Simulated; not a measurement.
**C (Fd-3m): refractive index against wavelength**

The refractive index of C (Fd-3m) below the direct gap (5.59 eV on the mesh) is read from one computed spectrum, n = √(Re ε).

The structure is cubic, space group Fd-3m (No. 227). The conventional cell has a = 3.567 Å, b = 3.567 Å, c = 3.567 Å, α = 90.00°, β = 90.00°, γ = 90.00°. C on site a has 4 C at 1.54 Å as nearest neighbours.

Method: PBE, independent particles, k-mesh 12×12×12 with interpolation inside its cells, Gaussian parameter 0.1 eV.

Launch of the response step: `dft run input.yaml --threads 4 --pin off --max-ram 8192MiB --backend cpu --events-out ev --progress --plain --runs-dir out`. The run took 4 s, on 4 threads of Intel(R) Xeon(R) Processor @ 2.50GHz (Skylake/Cascade Lake), with other jobs on the host.

```tsv
wavelength (nm)	photon energy E (eV)	n
700	1.771	2.4709
633	1.959	2.4779
532	2.331	2.4944
450	2.755	2.5177
405	3.061	2.5379
365	3.397	2.5640
308	4.025	?
```

In the single-oscillator model n² − 1 = E₀E_d/(E₀² − E²), so 1/(n² − 1) = E₀/E_d − E²/(E₀E_d) is linear in E².

Working, on the rows shown:

| x = E² (eV²) | y = 1/(n² − 1) |
| --- | --- |
| 3.13716 | 0.195873 |
| 3.83641 | 0.194553 |
| 5.43137 | 0.191496 |
| 7.59115 | 0.187308 |
| 9.37179 | 0.183792 |
| 11.5384 | 0.179401 |

Means: x̄ = 6.8177, ȳ = 0.18874. Σ(x − x̄)(y − ȳ) = -0.1052, Σ(x − x̄)² = 53.76. Slope = -0.1052 / 53.76 = -0.001957; intercept = ȳ − slope · x̄ = 0.20208. Turned back into n, the line misses the rows shown by at most 0.00058.

Question: What does the fit predict for the withheld row, and how well does it do?

Answer: At x = 16.204 the line gives y = 0.17036, that is 2.6210. The run gave 2.6270, so the extrapolation is off by 0.006, 4 % of the range in the table.

Refitted with all rows, the slope is -0.002014 and the intercept 0.20241. These give E₀ = √(intercept/−slope) = 10.03 eV and E_d = E₀/intercept = 49.5 eV; E₀ is 1.8 times the direct gap. The electronic limit at long wavelengths, without lattice vibrations, is n = √(1 + 1/intercept) = 2.437. Excitons are left out and so are local fields; PBE gaps are as a rule too small.

[Logs are printed without paths, hosts, clocks, repeated set-up lines and the standing remarks that a program may print on its own settings, such as how far it seeks lower states.]
